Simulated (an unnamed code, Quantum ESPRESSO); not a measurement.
**SnSe2 (P-3m1): zone-centre phonons**

Which modes does SnSe2 (P-3m1) have at the zone centre?

Method: DFT LDA, scalar-relativistic, plane waves, PseudoDojo norm-conserving pseudopotentials, in Quantum ESPRESSO 7.5.

Experimental background.

For SnSe2, CdI2-type layered (CVT-grown single crystal), “Temperature Dependent Excitonic Transition Energy and Enhanced Electron-Phonon Coupling in Layered Ternary SnS2-xSex Semiconductors with Fully Tunable Stoichiometry” (2021, pmc:8069899) gives, by HRTEM: lattice constant a 3.83 ± 0.02 Å [a from HRTEM images, limited precision; measurement temperature not stated]; lattice constant c 6.12 ± 0.02 Å [measurement temperature not stated].

For SnSe2, H1 hexagonal (CdI2-type, 1T) (commercial single crystal, neon medium, low pressure (value not stated), 300 K), “Unusual pressure-induced periodic lattice distortion in SnSe2” (2018, arxiv:1807.04993) gives, by Raman in diamond anvil cell, 488 nm excitation: Raman mode (Eg, approximate position in the low-pressure spectrum) about 120 cm⁻¹ [Rounded position in the low-pressure spectrum; exact pressure not stated, may not be …]; Raman mode (A1g, approximate position in the low-pressure spectrum) about 190 cm⁻¹ [Rounded position in the low-pressure spectrum; exact pressure not stated, may not be …].

Most raw output is cut from this account.

In doubt: the program warns that the response may not be converged on this k-mesh (step 12), which bears on the force constants and all frequencies.

## (1) The starting structure

It takes space group P-3m1 (No. 164, trigonal). The conventional cell has a = 3.811 Å, b = 3.811 Å, c = 6.136 Å, α = 90.00°, β = 90.00°, γ = 120.00°. Nearest to Sn lie 6 Se at 2.68 Å. Se has 3 Sn at 2.68 Å nearest. Farther neighbours and most contacts between anions are not listed.

## (2) A probe with smearing

A cheap run with smearing and empty bands tells whether the crystal has a gap, which decides between fixed occupations and smearing later on.

probe.in reads:

```
 &control
    calculation='scf',
    prefix='x',
    outdir='./tmp',
    pseudo_dir='./pseudo',
    tprnfor=.true.,
    tstress=.true.,
    verbosity='high',
 /
 &system
    ibrav=4,
    celldm(1)=7.20174626,
    celldm(3)=1.6100761,
    nat=3,
    ntyp=2,
    ecutwfc=86.0,
    occupations='smearing',
    smearing='gaussian',
    degauss=0.01,
 /
 &electrons
    conv_thr=1.0d-07,
    mixing_beta=0.7,
    electron_maxstep=100,
 /
ATOMIC_SPECIES
 Sn    118.7100  Sn.upf
 Se     78.9710  Se.upf
ATOMIC_POSITIONS crystal
 Sn     0.000000000   0.000000000   0.000000000
 Se     0.333333330   0.666666670   0.249000000
 Se     0.666666670   0.333333330   0.751000000
K_POINTS automatic
 6 6 4 0 0 0
```

The run is started by

```
$ OMP_NUM_THREADS=1 mpirun -n 16 pw.x -nk 16 -in probe.in > probe.out
```

Hardware: 16 MPI ranks of Arm Neoverse V2, shared host.

Read from the output:

```yaml
volume_per_atom: 25.73 Å³
pressure: 0.9173 GPa
gap_on_the_k_mesh: 0.6645 eV
```

A gap of 0.66 eV opens on this mesh, so the crystal is taken as an insulator; the start stands at 0.92 GPa.

## (3) Relaxing the cell and atoms

The relaxation runs at a cutoff a fifth above that of the response, since stress converges more slowly with the basis than frequencies do. Forces and stress are brought to rest with tight thresholds.

relax.in reads:

```
 &control
    calculation='vc-relax',
    prefix='x',
    outdir='./tmp',
    pseudo_dir='./pseudo',
    tprnfor=.true.,
    tstress=.true.,
    forc_conv_thr=2.0d-05,
    etot_conv_thr=1.0d-07,
    nstep=40,
 /
 &system
    ibrav=4,
    celldm(1)=7.20174626,
    celldm(3)=1.6100761,
    nat=3,
    ntyp=2,
    ecutwfc=103,
    occupations='fixed',
    nbnd=25,
 /
 &electrons
    conv_thr=1.0d-11,
    mixing_beta=0.7,
    electron_maxstep=100,
 /
 &ions
 /
 &cell
    press_conv_thr=0.2,
 /
ATOMIC_SPECIES
 Sn    118.7100  Sn.upf
 Se     78.9710  Se.upf
ATOMIC_POSITIONS crystal
 Sn     0.000000000   0.000000000   0.000000000
 Se     0.333333330   0.666666670   0.249000000
 Se     0.666666670   0.333333330   0.751000000
K_POINTS automatic
 9 9 4 0 0 0
```

The run is started by

```
$ OMP_NUM_THREADS=1 mpirun -n 16 pw.x -nk 16 -in relax.in > relax.out
```

Relaxation path:

| step | energy less that of the first step (eV) | largest force (eV/Å) | volume (Å³) |
| --- | --- | --- | --- |
| 1 | 0.0000 | 0.4988 | 77.18 |
| 2 | -0.0110 | 0.3382 | 77.53 |
| 3 | -0.0178 | 0.1938 | 77.67 |
| 4 | -0.0222 | 0.0400 | 77.51 |
| 5 | -0.0241 | 0.0013 | 77.14 |
| 6 | -0.0270 | 0.0129 | 76.29 |
| 7 | -0.0287 | 0.0132 | 75.48 |
| 8 | -0.0301 | 0.0458 | 74.95 |
| 9 | -0.0318 | 0.0696 | 74.53 |
| 10 | -0.0344 | 0.0890 | 74.02 |
| 11 | -0.0376 | 0.0934 | 73.43 |
| 12 | -0.0396 | 0.0646 | 73.18 |
| 13 | -0.0402 | 0.0284 | 73.37 |
| 14 | -0.0403 | 0.0045 | 73.47 |
| 15 | -0.0403 | 0.0002 | 73.47 |
| 16 | -0.0403 | 0.0001 | 73.47 |
| 17 | -0.0401 | 0.0000 | 73.47 |

| conventional cell, symmetrised | before | after | change |
| --- | --- | --- | --- |
| a (Å) | 3.811 | 3.806 | -0.1 % |
| b (Å) | 3.811 | 3.806 | -0.1 % |
| c (Å) | 6.136 | 5.857 | -4.5 % |
| volume (Å³/atom) | 25.73 | 24.49 | -4.8 % |

The atoms that moved most (Å, as changes of fractional coordinates times the final cell):

| atom | dx | dy | dz | length |
| --- | --- | --- | --- | --- |
| Se2 | 0.000 | 0.000 | 0.119 | 0.119 |
| Se3 | 0.000 | 0.000 | -0.119 | 0.119 |

The relaxed structure:

```xyz
3
Lattice="3.8057 0.0000 0.0000 -1.9029 3.2959 0.0000 0.0000 0.0000 5.8570" Properties=species:S:1:pos:R:3 pbc="T T T"
Sn    0.0000    0.0000    0.0000
Se    0.0000    2.1972    1.5774
Se    1.9029    1.0986    4.2796
```

The last row of the table of steps is pw.x's closing run on a basis chosen anew for the final cell, so its energy can jump.

Numbers from this step:

```
volume per atom   : 24.49 Å³
pressure          : -3.33e-4 GPa
gap on the k-mesh : 0.2977 eV
```

The volume changes by -4.8 % from the cell with which this run began.

## (4) Self-consistent run for the response

The response is built on this ground state, so it is converged far tighter than an energy would need. With a gap, occupations are fixed, which also allows the response to an electric field.

scf.in reads:

```
 &control
    calculation='scf',
    prefix='x',
    outdir='./tmp',
    pseudo_dir='./pseudo',
    tprnfor=.true.,
    tstress=.true.,
 /
 &system
    ibrav=4,
    celldm(1)=7.19180107,
    celldm(3)=1.53898944,
    nat=3,
    ntyp=2,
    ecutwfc=86.0,
    occupations='fixed',
    nbnd=25,
 /
 &electrons
    conv_thr=1.0d-12,
    mixing_beta=0.7,
    electron_maxstep=100,
 /
ATOMIC_SPECIES
 Sn    118.7100  Sn.upf
 Se     78.9710  Se.upf
ATOMIC_POSITIONS crystal
 Sn     0.000000000   0.000000000   0.000000000
 Se     0.333333333   0.666666667   0.269321746
 Se     0.666666667   0.333333333   0.730678254
K_POINTS automatic
 9 9 4 0 0 0
```

The run is started by

```
$ OMP_NUM_THREADS=1 mpirun -n 16 pw.x -nk 16 -in scf.in > scf.out
```

Numbers from this step:

```yaml
pressure: -0.003000 GPa
```

The cell stands at -0.0030 GPa, close enough for phonons.

## (5) Zone-centre response

At q = 0 one unit cell holds all displacements; symmetry groups them into irreducible representations that are solved one by one. The response to a field gives ε∞ and the Born charges, which polar modes need.

ph.in reads:

```
phonons
 &inputph
    prefix='x',
    outdir='./tmp',
    fildyn='g.dyn',
    tr2_ph=1.0d-18,
    epsil=.true.,
 /
0.000000000000 0.000000000000 0.000000000000
```

The run is started by

```
$ OMP_NUM_THREADS=1 mpirun -n 16 ph.x -nk 16 -in ph.in > ph.out
```

Read from the output:

* miss of the charge sum rule: 0.1182 e
* largest acoustic frequency at the zone centre before the sum rule: -2.26 cm⁻¹
* highest optical zone-centre mode (no LO-TO term): 240.6 cm⁻¹
* lowest optical zone-centre mode: 129.0 cm⁻¹
* mean high-frequency dielectric constant: 17.55
* largest Born charge in size (third of the trace): 4.430 e

Born charge (rows field, columns displacement), before the sum rule (e), principal values of the symmetric part by kind of site:

| atom | atoms with these values | low | middle | high | mean |
| --- | --- | --- | --- | --- | --- |
| Sn1 | 1 | 2.68 | 5.30 | 5.30 | 4.43 |
| Se2 | 2 | -2.71 | -2.71 | -1.33 | -2.25 |

In full for Se2:

```
-2.71  0.00  0.00
 0.00 -2.71  0.00
 0.00  0.00 -1.33
```

High-frequency dielectric tensor:

```
16.41  0.00  0.00
 0.00 16.41  0.00
 0.00  0.00 19.81
```

The acoustic modes at Γ come out as far as 2.3 cm⁻¹ from zero, where they should vanish, a small numerical error; the Born charges miss their sum rule by 0.12 e, too much: mesh or cutoff is short for the field response.

## (6) Zone-centre analysis

A rigid shift of the crystal must cost nothing, but grids and finite bases break this; the acoustic sum rule is imposed before the matrix is diagonalised again. With Born charges the intensities follow, and the static dielectric tensor.

dynmat.in reads:

```
 &input
    fildyn='g.dyn',
    asr='crystal',
    fileig='dynmat.eig',
    lperm=.true.,
 /
```

The run is started by

```
$ dynmat.x -in dynmat.in > dynmat.out
```

This step gave:

```
mean static dielectric constant : 26.91
```

Unit eigenvectors of the mass-weighted matrix after the sum rule; no LO-TO term. The modes at Γ (shares of kinetic energy by element, %):

| mode | frequency (cm⁻¹) | symmetry | Sn % | Se % |
| --- | --- | --- | --- | --- |
| 1 | 0.0 | acoustic | 43 | 57 |
| 2 | 0.0 | acoustic | 43 | 57 |
| 3 | 0.0 | acoustic | 43 | 57 |
| 4 | 129.0 | Eg | 0 | 100 |
| 5 | 129.0 | Eg | 0 | 100 |
| 6 | 144.9 | Eu | 57 | 43 |
| 7 | 144.9 | Eu | 57 | 43 |
| 8 | 179.5 | A1g | 0 | 100 |
| 9 | 240.6 | A2u | 57 | 43 |

Displacements in mode 5 (129.0 cm⁻¹), the largest set to 1:
```
Sn1  0.00  0.00  0.00
Se2  0.07  1.00  0.00
Se3 -0.07 -1.00  0.00
```

Displacements in mode 9 (240.6 cm⁻¹), the largest set to 1:
```
Sn1  0.00  0.00  1.00
Se2  0.00  0.00 -0.75
Se3  0.00  0.00 -0.75
```

Degenerate modes summed, no LO-TO term. Lines of the infrared spectrum (strongest = 100):

| position (cm⁻¹) | lines merged | label | IR intensity, relative |
| --- | --- | --- | --- |
| 129 | 2 | Eg | 0.0 |
| 145 | 2 | Eu | 100 |
| 180 | 1 | A1g | 0.0 |
| 241 | 1 | A2u | 13 |

Static dielectric tensor (ions relaxed, fixed cell):

```
29.85  0.00  0.00
 0.00 29.85  0.00
 0.00  0.00 21.03
```

The rule moves no optical mode by more than 0.1 cm⁻¹.

## (7) Sum rules set otherwise: a sum rule for molecules or wires on a crystal

This rule also removes rotations, which suits wires and not a crystal; it is tried to see the harm.

dynmat.in reads:

```
 &input
    fildyn='g.dyn',
    asr='one-dim',
    fileig='dynmat.eig',
    lperm=.true.,
 /
```

The run is started by

```
$ dynmat.x -in dynmat.in > dynmat.out
```

The run ended normally, but on settings that are not sound.

The fault: a sum rule for molecules or wires on a crystal; 1 optical mode is projected out to zero frequency, as if it were a rotation, and the static dielectric tensor is spoilt.

For a crystal the rule has to be 'simple' or 'crystal'.

Zone-centre frequencies as printed; negative means imaginary. Modes:

| mode | frequency (cm⁻¹) |
| --- | --- |
| 1 | 0 |
| 2 | 0 |
| 3 | 0 |
| 4 | 0 |
| 5 | 129 |
| 6 | 139.3 |
| 7 | 144.9 |
| 8 | 179.5 |
| 9 | 240.6 |

## (8) Sum rules set otherwise (asr no)

Without the rule the raw error of the acoustic modes shows.

dynmat.in reads:

```
 &input
    fildyn='g.dyn',
    asr='no',
    fileig='dynmat.eig',
    lperm=.true.,
 /
```

The run is started by

```
$ dynmat.x -in dynmat.in > dynmat.out
```

This step gave:

```yaml
mean_static_dielectric_constant: 26.95
```

Zone-centre frequencies as printed; negative means imaginary. Modes:

| mode | frequency (cm⁻¹) |
| --- | --- |
| 1 | -2.26 |
| 2 | -2.25 |
| 3 | -2.25 |
| 4 | 129 |
| 5 | 129 |
| 6 | 144.9 |
| 7 | 144.9 |
| 8 | 179.5 |
| 9 | 240.6 |

Against the first rule no mode moves by more than 2.3 cm⁻¹.

## (9) The LO-TO splitting (1 0 0)

A longitudinal polar mode sets up a macroscopic field that stiffens it; the term hangs on the direction from which q goes to zero.

dynmat.in reads:

```
 &input
    fildyn='g.dyn',
    asr='crystal',
    fileig='dynmat.eig',
    q(1)=1.0,
    q(2)=0.0,
    q(3)=0.0,
 /
```

The run is started by

```
$ dynmat.x -in dynmat.in > dynmat.out
```

Numbers from this step:

| Property | Result |
| --- | --- |
| highest mode moved by the LO-TO term | 195.4 cm⁻¹ |

Zone-centre frequencies as printed; negative means imaginary. Modes:

| mode | frequency (cm⁻¹) |
| --- | --- |
| 1 | 0 |
| 2 | 0 |
| 3 | 0 |
| 4 | 129 |
| 5 | 129 |
| 6 | 144.9 |
| 7 | 179.5 |
| 8 | 195.4 |
| 9 | 240.6 |

The field moves one mode, from 145 to 195 cm⁻¹; the others stay.

## (10) Modes along a direction of q (0 0 1)

dynmat.in reads:

```
 &input
    fildyn='g.dyn',
    asr='crystal',
    fileig='dynmat.eig',
    q(1)=0.0,
    q(2)=0.0,
    q(3)=1.0,
 /
```

The run is started by

```
$ dynmat.x -in dynmat.in > dynmat.out
```

This step gave:

```yaml
highest_mode_moved_by_the_lo_to_term: 247.9 cm⁻¹
```

Zone-centre frequencies as printed; negative means imaginary. Modes:

| mode | frequency (cm⁻¹) |
| --- | --- |
| 1 | 0 |
| 2 | 0 |
| 3 | 0 |
| 4 | 129 |
| 5 | 129 |
| 6 | 144.9 |
| 7 | 144.9 |
| 8 | 179.5 |
| 9 | 247.9 |

The field moves one mode, from 241 to 248 cm⁻¹; the others stay.

## (11) The LO-TO splitting (1 1 1)

dynmat.in reads:

```
 &input
    fildyn='g.dyn',
    asr='crystal',
    fileig='dynmat.eig',
    q(1)=1.0,
    q(2)=1.0,
    q(3)=1.0,
 /
```

The run is started by

```
$ dynmat.x -in dynmat.in > dynmat.out
```

This step gave:

```yaml
highest_mode_moved_by_the_lo_to_term: 244.4 cm⁻¹
```

Zone-centre frequencies as printed; negative means imaginary. Modes:

| mode | frequency (cm⁻¹) |
| --- | --- |
| 1 | 0 |
| 2 | 0 |
| 3 | 0 |
| 4 | 129 |
| 5 | 129 |
| 6 | 144.9 |
| 7 | 176.7 |
| 8 | 179.5 |
| 9 | 244.4 |

The field moves 2 modes; the highest of them now lies at 244 cm⁻¹, where the highest that moved away lay at 241.

## (12) The same in the unnamed code

The same cell goes through another code at the same cutoff. The files are of one family, but the unnamed code's library holds files of its own making for some heavy elements, so those for Sn may differ. Its k mesh is centred on Γ.

This step: DFT LDA, scalar-relativistic, plane waves, norm-conserving pseudopotentials of its library (PseudoDojo's, some remade) (unnamed code).

input.yaml reads:

```yaml
crystal:
  lattice:
    - [3.8057372338, 0.0, 0.0]
    - [-1.9028686159, 3.2958651251, 0.0]
    - [0.0, 0.0, 5.8569894197]
  atoms:
    - { symbol: Sn, position: [0.0, 0.0, 0.0] }
    - { symbol: Se, position: [0.3333333333, 0.6666666667, 0.2693217459] }
    - { symbol: Se, position: [0.6666666667, 0.3333333333, 0.7306782541] }
kpoints:
  mp_grid: { grid: [9, 9, 4] }
hamiltonian:
  xc: lda
  pseudopotentials: { kind: nc, accuracy: standard }
scf:
  occupations: { method: fixed }
output:
  eigenvalues: true
basis:
  ecutwfc: 1170.09
phonons:
  method: dfpt
  dielectric: true
  rigid_motions: translations
  raman: true
```

The run is started by

```
$ dft run input.yaml --threads 16 --pin off --max-ram 32768MiB --backend cpu --events-out ev --progress --plain --runs-dir out
```

Elapsed: 17 min, on 16 threads; peak memory 10 GiB; 4.1 h of CPU time.

Read from the output:

```yaml
sum_rule_residual_before_enforcement: 2.11e-4 eV/Å²
miss_of_the_charge_sum_rule: 0.07077 e
estimated_error_of_the_dielectric_tensor: 2.478
estimated_error_of_the_born_charges: 2.844 e
lowest_optical_zone_centre_mode: 129.1 cm⁻¹
mean_high_frequency_dielectric_constant: 15.40
largest_born_charge_in_size_third_of_the_trace: 4.459 e
mean_static_dielectric_constant: 24.63
highest_mode_moved_by_the_lo_to_term: 250.0 cm⁻¹
```

Transverse modes. Lines of the infrared spectrum (strongest = 100):

| position (cm⁻¹) | label | IR intensity ((D/Å)²/amu), degenerate modes summed, relative |
| --- | --- | --- |
| 129 | Eg | 0.0 |
| 145 | Eu | 100 |
| 180 | A1g | 0.0 |
| 241 | A2u | 14 |

Activity x (w_L - w)^4 (n + 1)/w, 532 nm, 300 K. Lines of the Raman spectrum (strongest = 100):

| position (cm⁻¹) | label | Stokes intensity, strongest 100 |
| --- | --- | --- |
| 129 | Eg | 4.4 |
| 145 | Eu | 0.0 |
| 180 | A1g | 100 |
| 241 | A2u | 0.0 |

The log warns that the force constants on this k mesh are to be taken as unconverged.

## (13) The two compared: QE PseudoDojo and the unnamed code, library NC

Numbers from this step:

```yaml
root_mean_square_difference: 0.03 cm⁻¹
largest_difference: 0.04 cm⁻¹
```

Frequencies side by side, by row:

| q (reciprocal lattice) | mode | QE PseudoDojo (cm⁻¹) | unnamed code, library NC (cm⁻¹) |
| --- | --- | --- | --- |
| 0 0 0 | 1 | 0 | 0 |
| 0 0 0 | 2 | 0 | 0 |
| 0 0 0 | 3 | 0 | 0 |
| 0 0 0 | 4 | 129 | 129.1 |
| 0 0 0 | 5 | 129 | 129.1 |
| 0 0 0 | 6 | 144.9 | 145 |
| 0 0 0 | 7 | 144.9 | 145 |
| 0 0 0 | 8 | 179.5 | 179.5 |
| 0 0 0 | 9 | 240.6 | 240.6 |

The two runs side by side. Further quantities:

| quantity | QE PseudoDojo | unnamed code, library NC |
| --- | --- | --- |
| mean ε∞ | 17.55 | 15.4 |
| largest Born charge in size (e; the first before, the second after the charge sum rule) | 4.43 | 4.459 |
| summed IR intensity ((D/Å)²/amu) | 21.87 | 21.73 |

At the zone centre the largest difference (acoustic modes at Γ apart) is 0.02 % of the highest mode; ε∞ differs by 14 %.

## (14) What came out

```
space group after relaxation                                                            : P-3m1
volume per atom                                                                         : 24.5 Å³
gap on the k-mesh                                                                       : 0.298 eV
highest optical zone-centre mode (no LO-TO term)                                        : 240.6 cm⁻¹
lowest optical zone-centre mode                                                         : 129.0 cm⁻¹
highest mode moved by the LO-TO term (probably not converged in the k mesh)             : 247.9 cm⁻¹
mean high-frequency dielectric constant (probably not converged in the k mesh)          : 17.5
largest Born charge in size (third of the trace) (probably not converged in the k mesh) : 4.43 e
mean static dielectric constant (probably not converged in the k mesh)                  : 26.9
imaginary optical modes at the zone centre (no q mesh in this session)                  : none
largest difference from the unnamed code, library NC                                              : 0.04 cm⁻¹
```

At the LDA level the optical modes of SnSe2 (P-3m1) at the zone centre (no LO-TO term) run from 129 to 241 cm⁻¹. Along the directions run, the highest mode that the macroscopic field moves lies at 248 cm⁻¹. Lattice motion raises the mean dielectric constant from 17.55 to 26.91. The Born charges miss their sum rule by 0.12 e, a sign that the k mesh or the cutoff is short for the field response. The Raman intensities rest on static tensors of the transverse modes; green light lies near or above this gap, where resonance changes them. The unnamed code's log warns that its Raman tensors are not converged in the k mesh. ε∞, the Born charges and what follows from them are probably not converged in the k mesh. Of the 6 optical modes, 3 are Raman active alone and 3 are infrared active alone; inversion symmetry keeps the two sets apart. QE PseudoDojo and the unnamed code, library NC agree to 0.04 cm⁻¹ (0.02 % of the highest mode compared) on all solved modes but the acoustic ones at Γ, without the LO-TO term. The mean ε∞ is 17.55 against 15.40: the first is summed on the ground state's k mesh, while the unnamed code refines the mesh of its field response, and the potentials differ. These are harmonic frequencies at zero temperature: anharmonic shifts and linewidths and thermal expansion are left out. The unnamed code's log warns that force constants on this k mesh are to be taken as unconverged, an error that the frequencies of both programs share. The unnamed code marks its own field response as not converged.

Comparison with the measured values:

| quantity | measured | LDA PseudoDojo norm-conserving, Quantum ESPRESSO |
| --- | --- | --- |
| lattice constant a (Å) | 3.83 | 3.806 (-0.6 %) |
| lattice constant c (Å) | 6.12 | 5.857 (-4.3 %) |
| Raman mode, Eg, approximate position in … (cm⁻¹) | 120 | 129 (+7.5 %) |
| Raman mode, A1g, approximate position … (cm⁻¹) | 190 | 180 (-5.5 %) |

Measured values from pmc:8069899 (2021) and arxiv:1807.04993 (2018).

Verdict: The lattice constant a is off by -0.6 %: good agreement. The lattice constant c is off by -4.3 %: a clear miss. The Raman mode is off by +7.5 %. The Raman mode is off by -5.5 %. The grades are ours: good and fair within 0.7 and 1.5 % for the lattice constant a, 0.8 and 2 % for the lattice constant c and 3 and 7 % for the Raman mode. For lattice constants and Raman mode the calculation has a static lattice, without zero-point motion or thermal expansion (measured at up to 300 K). Limits of convergence are named above.

[Host names and launcher messages were left out of these logs when they were recorded.]

[Logs are printed without paths, hosts, clocks, repeated set-up lines and the standing remarks that a program may print on its own settings, such as how far it seeks lower states.]

[Hosts, paths, dates, database ids (printed as entryN), source tags and the programs' standing remarks are cut or masked in the printed files.]
